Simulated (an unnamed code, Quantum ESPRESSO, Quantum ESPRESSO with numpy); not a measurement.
# Quantum ESPRESSO and the unnamed code on the carriers of ZnCdS2, part 3 of 5

Aim: do two plane-wave programs agree on the gap, masses and deformation potentials of ZnCdS2?

Quantum ESPRESSO 7.5 and the unnamed code; DFT LDA, scalar-relativistic, plane waves, GBRV ultrasoft pseudopotentials (the session's first sound run).

So far, gap on the ground-state mesh (eV): step 2 (ground state, Quantum ESPRESSO) 1.27.

## (4) Effective masses, Quantum ESPRESSO

The curvature is taken from levels at small steps around each extremum, in 13 directions and at two step lengths.

File bands.in:

```
&control
  verbosity = 'high'
   calculation = 'bands'
   prefix = 'x'
   outdir = './tmp'
   pseudo_dir = './pseudo'
/
&system
  nbnd = 32
   ibrav = 0
   nat = 4
   ntyp = 3
   ecutwfc = 45.0
   ecutrho = 270.0
   occupations = 'fixed'
/
&electrons
  diago_full_acc = .true.
  diago_thr_init = 1.0d-9
   conv_thr = 1.0d-12
   mixing_beta = 0.7
   electron_maxstep = 100
/
ATOMIC_SPECIES
 Zn     65.3800  Zn.upf
 Cd    112.4140  Cd.upf
 S      32.0600  S.upf
CELL_PARAMETERS angstrom
     3.884714198    0.000000000    0.000000000
    -1.942357099    3.364261182    0.000000000
     0.000000000    0.000000000    6.461391916
ATOMIC_POSITIONS crystal
 Zn     0.000000000   0.000000000   0.998975194
 Cd     0.333333333   0.666666667   0.508112944
 S      0.333333333   0.666666667   0.891995653
 S      0.000000000   0.000000000   0.352916208
K_POINTS crystal
 106
   0.000000000  0.000000000  0.000000000 1
   0.004946172 -0.002473086  0.000000000 1
   0.000000000  0.004283510  0.000000000 1
   0.000000000  0.000000000  0.008226900 1
   0.003497472  0.001280163  0.000000000 1
   0.003497472 -0.004777635  0.000000000 1
   0.003497472 -0.001748736  0.005817297 1
   0.003497472 -0.001748736 -0.005817297 1
      [... 98 more points cut here ...]
```

The run is started by

```
OMP_NUM_THREADS=1 mpirun -n 4 pw.x -nk 4 -in bands.in > bands.out
```

What it wrote:

```text
[banner, memory and clock lines left out]
Program PWSCF v.7.5

     Atomic positions and unit cell read from directory:
     ./tmp/x.save/

     Message from routine setup:
     using ibrav=0 with symmetry is DISCOURAGED, use correct ibrav instead

     G-vector sticks info

     bravais-lattice index     =            0
     lattice parameter (alat)  =       7.3410  a.u.
     unit-cell volume          =     569.8643 (a.u.)^3
     number of atoms/cell      =            4
     number of atomic types    =            3
     number of electrons       =        44.00
     number of Kohn-Sham states=           32
     kinetic-energy cutoff     =      45.0000  Ry
     charge density cutoff     =     270.0000  Ry
     Exchange-correlation=  SLA  PZ   NOGX NOGC
                           (   1   1   0   0   0   0   0)

     celldm(1)=   7.341046  celldm(2)=   0.000000  celldm(3)=   0.000000
     celldm(4)=   0.000000  celldm(5)=   0.000000  celldm(6)=   0.000000

     crystal axes: (cart. coord. in units of alat)
               a(1) = (   1.000000   0.000000   0.000000 )
               a(2) = (  -0.500000   0.866025   0.000000 )
               a(3) = (   0.000000   0.000000   1.663286 )

     reciprocal axes: (cart. coord. in units 2 pi/alat)
               b(1) = (  1.000000  0.577350 -0.000000 )
               b(2) = (  0.000000  1.154701  0.000000 )
               b(3) = (  0.000000 -0.000000  0.601219 )

     PseudoPot. # 1 for Zn read from file:
     ./pseudo/Zn.upf
     Pseudo is Ultrasoft, Zval = 20.0
     Using radial grid of  943 points,  6 beta functions with:
                l(1) =   0
                l(2) =   0
                l(3) =   1
                l(4) =   1
                l(5) =   2
                l(6) =   2
     Q(r) pseudized with  8 coefficients,  rinner =    1.100   1.100   1.100
                                                       1.100   1.100

     PseudoPot. # 2 for Cd read from file:
     ./pseudo/Cd.upf
     Pseudo is Ultrasoft + core correction, Zval = 12.0
     Using radial grid of  889 points,  6 beta functions with:
                l(1) =   0
                l(2) =   0
                l(3) =   1
                l(4) =   1
                l(5) =   2
                l(6) =   2
     Q(r) pseudized with  6 coefficients,  rinner =    1.000   1.000   1.000
                                                       1.000   1.000

     PseudoPot. # 3 for S  read from file:
     ./pseudo/S.upf
     Pseudo is Ultrasoft + core correction, Zval =  6.0
     Using radial grid of  907 points,  6 beta functions with:
                l(1) =   0
                l(2) =   0
                l(3) =   1
                l(4) =   1
                l(5) =   2
                l(6) =   2
     Q(r) pseudized with  8 coefficients,  rinner =    1.300   1.300   1.300
                                                       1.300   1.300

     atomic species   valence    mass     pseudopotential
     Zn               20.00    65.38000     Zn( 1.00)
     Cd               12.00   112.41400     Cd( 1.00)
     S                 6.00    32.06000     S ( 1.00)

      6 Sym. Ops. (no inversion) found

   Cartesian axes

     site n.     atom                  positions (alat units)
         1        Zn     tau(   1) = (   0.0000000   0.0000000   1.6615818  )
         2        Cd     tau(   2) = (  -0.0000000   0.5773503   0.8451373  )
         3        S      tau(   3) = (  -0.0000000   0.5773503   1.4836442  )
         4        S      tau(   4) = (   0.0000000   0.0000000   0.5870007  )

   Crystallographic axes

     site n.     atom                  positions (cryst. coord.)
         1        Zn     tau(   1) = (  0.0000000  0.0000000  0.9989752  )
         2        Cd     tau(   2) = (  0.3333333  0.6666667  0.5081129  )
         3        S      tau(   3) = (  0.3333333  0.6666667  0.8919957  )
         4        S      tau(   4) = (  0.0000000  0.0000000  0.3529162  )

     number of k points=   106
                       cart. coord. in units 2pi/alat
        k(    1) = (   0.0000000   0.0000000   0.0000000), wk =   0.0188679
        k(    2) = (   0.0049462   0.0000000   0.0000000), wk =   0.0188679
        k(    3) = (   0.0000000   0.0049462   0.0000000), wk =   0.0188679
        k(    4) = (   0.0000000   0.0000000   0.0049462), wk =   0.0188679
        k(    5) = (   0.0034975   0.0034975   0.0000000), wk =   0.0188679
        k(    6) = (   0.0034975  -0.0034975   0.0000000), wk =   0.0188679
        [...]

                       cryst. coord.
        k(    1) = (   0.0000000   0.0000000   0.0000000), wk =   0.0188679
        k(    2) = (   0.0049462  -0.0024731   0.0000000), wk =   0.0188679
        k(    3) = (   0.0000000   0.0042835   0.0000000), wk =   0.0188679
        k(    4) = (   0.0000000   0.0000000   0.0082269), wk =   0.0188679
        k(    5) = (   0.0034975   0.0012802   0.0000000), wk =   0.0188679
        k(    6) = (   0.0034975  -0.0047776   0.0000000), wk =   0.0188679
        [...]

     Dense  grid:    42645 G-vectors     FFT dimensions: (  40,  40,  64)

     Smooth grid:    23297 G-vectors     FFT dimensions: (  32,  32,  54)

     The potential is recalculated from file :
     ./tmp/x.save/charge-density

     negative rho (up, down):  2.003E-02 0.000E+00
     Starting wfcs are   30 randomized atomic wfcs +    2 random wfcs

     Band Structure Calculation
     Davidson diagonalization with overlap

     Computing kpt #:     1  of    27 on this pool

     Computing kpt #:     2  of    27 on this pool

     Computing kpt #:     3  of    27 on this pool

     Computing kpt #:     4  of    27 on this pool

     Computing kpt #:     5  of    27 on this pool

     Computing kpt #:     6  of    27 on this pool

     Computing kpt #:     7  of    27 on this pool

     Computing kpt #:     8  of    27 on this pool

     Computing kpt #:     9  of    27 on this pool

     Computing kpt #:    10  of    27 on this pool

     Computing kpt #:    11  of    27 on this pool

     Computing kpt #:    12  of    27 on this pool

     Computing kpt #:    13  of    27 on this pool

     Computing kpt #:    14  of    27 on this pool

     Computing kpt #:    15  of    27 on this pool

     Computing kpt #:    16  of    27 on this pool

[...]
Computing kpt #:    20  of    27 on this pool

     Computing kpt #:    21  of    27 on this pool

     Computing kpt #:    22  of    27 on this pool

     Computing kpt #:    23  of    27 on this pool

     Computing kpt #:    24  of    27 on this pool

     Computing kpt #:    25  of    27 on this pool

     Computing kpt #:    26  of    27 on this pool

     Computing kpt #:    27  of    27 on this pool

     ethr =  1.00E-09,  avg # of iterations = 55.7

     End of band structure calculation

          k = 0.0000 0.0000 0.0000 (  2925 PWs)   bands (ev):

  -117.7348 -72.3689 -72.3671 -72.3671  -6.5313  -5.6954  -1.2920  -1.2920
    -1.0764  -0.8201  -0.8201   0.0075   0.0075   0.4040   0.4095   0.4095
     1.2184   5.5806   5.5806   6.3945   6.6996   6.6996   7.9660   9.5208
    12.6885  12.6885  12.7967  14.3426  14.3426  15.0551  16.4892  16.4892

          k = 0.0049 0.0000 0.0000 (  2925 PWs)   bands (ev):

  -117.7348 -72.3689 -72.3671 -72.3671  -6.5312  -5.6953  -1.2920  -1.2920
    -1.0764  -0.8201  -0.8201   0.0075   0.0076   0.4036   0.4095   0.4100
     1.2186   5.5793   5.5803   6.3945   6.6979   6.6994   7.9677   9.5218
    12.6876  12.6889  12.7973  14.3418  14.3430  15.0545  16.4869  16.4887

          k = 0.0000 0.0049 0.0000 (  2925 PWs)   bands (ev):

  -117.7348 -72.3689 -72.3671 -72.3671  -6.5312  -5.6953  -1.2920  -1.2920
    -1.0764  -0.8201  -0.8201   0.0075   0.0076   0.4036   0.4095   0.4100
     1.2186   5.5793   5.5803   6.3945   6.6979   6.6994   7.9677   9.5218
    12.6876  12.6889  12.7973  14.3418  14.3430  15.0545  16.4869  16.4887

          k = 0.0000 0.0000 0.0049 (  2925 PWs)   bands (ev):

  -117.7348 -72.3688 -72.3671 -72.3671  -6.5312  -5.6955  -1.2920  -1.2920
    -1.0765  -0.8201  -0.8201   0.0075   0.0075   0.4033   0.4095   0.4095
     1.2198   5.5807   5.5807   6.3925   6.6994   6.6994   7.9678   9.5209
    12.6885  12.6885  12.7960  14.3421  14.3421  15.0544  16.4898  16.4898

     [... levels at further points cut ...]
          k = 0.0107-0.0107-0.0107 (  2921 PWs)   bands (ev):

  -117.7348 -72.3688 -72.3671 -72.3671  -6.5298  -5.6955  -1.2917  -1.2916
    -1.0767  -0.8203  -0.8201   0.0076   0.0078   0.3983   0.4095   0.4117
     1.2266   5.5693   5.5783   6.3846   6.6834   6.6975   7.9904   9.5302
    12.6805  12.6930  12.7991  14.3337  14.3437  15.0465  16.4719  16.4872

     XML data file, pseudopotentials, collected wavefunctions
```

Numbers from this step:

```yaml
gap: 1.266 eV
least_direct_gap_at_the_extrema: 1.266 eV
```

Principal masses from central differences at 0.008 and 0.03 1/Å; none where several bands meet, where no mass tensor could be fitted or where the gap at the point is too small for a parabola; 0.04 and 0.08 1/Å away from Γ, extrapolated to zero step, since the plane-wave count jumps with k. Band extrema:

| band | point | k1 | k2 | k3 | valleys in the zone | degeneracy | E - E_VBM (eV) | direct gap there (eV) | m1 (m_e) | m2 (m_e) | m3 (m_e) | DOS mass of one valley (m_e) | conductivity mass (m_e) | non-parabolicity (1/eV) |
| --- | --- | --- | --- | --- | --- | --- | --- | --- | --- | --- | --- | --- | --- | --- |
| conduction | Γ | 0 | 0 | 0 | 1 | 1 | 1.266 | 1.266 | 0.132 | 0.141 | 0.141 | 0.138 | 0.138 | - |
| valence | Γ | 0 | 0 | 0 | 1 | 2 | 0 | 1.266 | - | - | - | - | - | - |

Cartesian directions of the cell. Directional masses, by row:

| band | point | branch from the edge | offset from the edge (eV) | m along 100 (m_e) | m along 010 (m_e) | m along 001 (m_e) | m along 110 (m_e) | m along 101 (m_e) | m along 011 (m_e) | m along 111 (m_e) |
| --- | --- | --- | --- | --- | --- | --- | --- | --- | --- | --- |
| conduction | Γ | 1 | 0 | 0.141 | 0.141 | 0.132 | 0.141 | 0.136 | 0.136 | 0.138 |
| valence | Γ | 1 | 0 | 1.61 | 1.62 | 1.65 | 1.61 | 1.63 | 1.58 | 1.66 |
| valence | Γ | 2 | 0 | 0.143 | 0.143 | 1.65 | 0.143 | 0.264 | 0.265 | 0.205 |

The refined gap is 1.266 eV, within a few meV of the value on the ground-state mesh.

## (5) Transport from the interpolated bands, Quantum ESPRESSO

Boltzmann transport with one relaxation time: doping only moves the chemical potential, and τ drops out of the Seebeck and Hall coefficients.

This step: DFT LDA, scalar-relativistic, plane waves, GBRV ultrasoft pseudopotentials (Quantum ESPRESSO with numpy post-processing).

Numbers from this step:

- hole density-of-states mass at 300 K: 1.72 m_e, all valleys
- electron density-of-states mass at 300 K: 0.143 m_e, all valleys; rough where light
- gap used: 1.266 eV

Mean of the diagonal. Seebeck coefficient against n-type doping:

| n-type doping (cm^-3) | 300 K (μV/K) | 600 K (μV/K) | 900 K (μV/K) |
| --- | --- | --- | --- |
| 1.0e17 | - | -535 | -586 |
| 1.0e18 | - | -338 | -396 |
| 3.0e18 | - | -248 | -304 |
| 1.0e19 | - | -159 | -209 |
| 3.0e19 | - | -95.1 | -134 |
| 1.0e20 | -25.6 | -50.4 | -74.8 |
| 3.0e20 | -15.1 | -28.9 | -43.4 |
| 1.0e21 | -8.5 | - | - |

Mean of the diagonal. Seebeck coefficient against p-type doping:

| p-type doping (cm^-3) | 300 K (μV/K) | 600 K (μV/K) | 900 K (μV/K) |
| --- | --- | --- | --- |
| 1.0e17 | 764 | 854 | 673 |
| 1.0e18 | 566 | 656 | 710 |
| 3.0e18 | 471 | 561 | 618 |
| 1.0e19 | 368 | 458 | 515 |
| 3.0e19 | 276 | 364 | 421 |
| 1.0e20 | 180 | 263 | 319 |
| 3.0e20 | 106 | 178 | 230 |
| 1.0e21 | 51.5 | 103 | 146 |

Settings: bands on 18×18×8 points, 1503 star functions (5 a point), sums on 90×90×48; no shift of the gap.

## (6) Deformation potentials, Quantum ESPRESSO

Levels of different cells share no zero. Differences between bands need none; single edges are taken against the potential at the nuclei and a deep semicore band.

Numbers from this step:

```
modulus for uniform scaling (Voigt)     : 75.5 GPa
conduction volume potential             : -6.134 eV, from the deepest semicore band
valence volume potential                : -3.435 eV, from the deepest semicore band
bulk modulus                            : 74.5 GPa
volume deformation potential of the gap : -2.699 eV, dE_gap/dlnV
pressure coefficient of the gap         : 30.4 meV/GPa
```

Central differences at +-0.01; hydro per unit volume strain; mean over a degenerate set; potential at the nuclei: smooth potential under a Gaussian of 0.2 Å, mean over atoms; neither reference gives absolute potentials. Deformation, by row:

| strain | band | point | kx (Å⁻¹) | ky (Å⁻¹) | kz (Å⁻¹) | dE/d(strain), from the electrostatic potential at the nuclei (eV) | the same from the deepest semicore band (eV) | lowest branch less the mean (eV) | highest branch less the mean (eV) |
| --- | --- | --- | --- | --- | --- | --- | --- | --- | --- |
| hydro | conduction | Γ | 0 | 0 | 0 | -5.29 | -6.134 | - | - |
| hydro | valence | Γ | 0 | 0 | 0 | -2.591 | -3.435 | 0 | 0 |
| zz | conduction | Γ | 0 | 0 | 0 | -6.53 | -7.416 | - | - |
| zz | valence | Γ | 0 | 0 | 0 | -0.824 | -1.71 | 0 | 0 |

One per cent more volume, by uniform scaling, moves the gap of 1.27 eV by -27 meV.

[end of part 3 of 5]

[Launcher and loader lines and one remark on files are left out of these logs.]

[Logs are printed without paths, hosts, clocks, repeated set-up lines and the standing remarks that a program may print on its own settings, such as how far it seeks lower states.]

[Hosts, paths, dates, database ids (printed as entryN), source tags and the programs' standing remarks are cut or masked in the printed files.]
